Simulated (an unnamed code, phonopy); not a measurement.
## HfS2: pressure against volume, fitted and tested on a withheld row

System: HfS2, 1 Hf and 2 S in the cell, space group P-3m1. From the study “HfS2 (P-3m1): phonons against volume”.

Method: DFT PBEsol, scalar-relativistic, plane waves, PAW; PAW set soft_1 (unnamed code). Settings shared by all rows: cutoff 420 eV.

Computed values, one withheld:

```csv
volume (Å³/atom),pressure (GPa)
21.497,0.613
21.829,0.264
22.161,0.000
22.494,?
22.826,-0.330
23.27,-0.429
```

**Question.** Fit the rows given and predict the pressure at volume = 22.494 Å³/atom.

**Law.** The bulk modulus is B = −dP/d ln V, and it changes with volume, so the pressure is fitted as a parabola in u = ln(V/22.494). In symbols, P = c0 + c1 u + c2 u², with pressure in GPa.

**Fit.** Least squares on 5 rows gives c0 = -0.20029, c1 = -11.4315 and c2 = 141.498.

```csv
volume (Å³/atom),u,computed,fit,computed − fit
21.497,-0.045335,0.613,0.6088,0.0042
21.829,-0.030009,0.264,0.2702,-0.0062
22.161,-0.014915,0.000,0.0017,-0.0017
22.826,0.014652,-0.330,-0.3374,0.0074
23.27,0.033916,-0.429,-0.4252,-0.0038
```

At V = 22.494, where u = 0, the slope gives B = −dP/d ln V = 11.4 GPa. The fit crosses zero pressure at u = -0.0148, V = 22.16 Å³/atom.

**Prediction.** At volume = 22.494 Å³/atom, u = 0, so the law predicts -0.2003 GPa. The computed value is -0.198 GPa, 0.0023 above the prediction (1.1 % of it). The row lies between fitted rows, so this is an interpolation. The miss is smaller than the rms residual of the fit, 0.0051.

Wall times in the study that this comes from, which may hold more runs than are used here (unnamed code, PBEsol, HfS2, 3 atoms, cutoff 420 eV), all on 1 × NVIDIA GB200 (shared by up to 2 runs) with 18 threads of Arm Neoverse V2, shared host:

| run | k-mesh | q-mesh | runs | wall time |
| --- | --- | --- | --- | --- |
| SCF | 6×6×4 | – | 1 | 0.83 s |
| cell relaxation | 9×9×6 | – | 7 | 2.7 to 12 s each |
| DFPT phonons | 9×9×6 | 3×3×2 | 6 | 15 to 17 s each |

[Logs are printed without paths, hosts, clocks, repeated set-up lines and the standing remarks that a program may print on its own settings, such as how far it seeks lower states.]

[Hosts, paths, dates, database ids (printed as entryN), source tags and the programs' standing remarks are cut or masked in the printed files.]

[A step with changed settings may run another functional than the one named; its input shows which.]
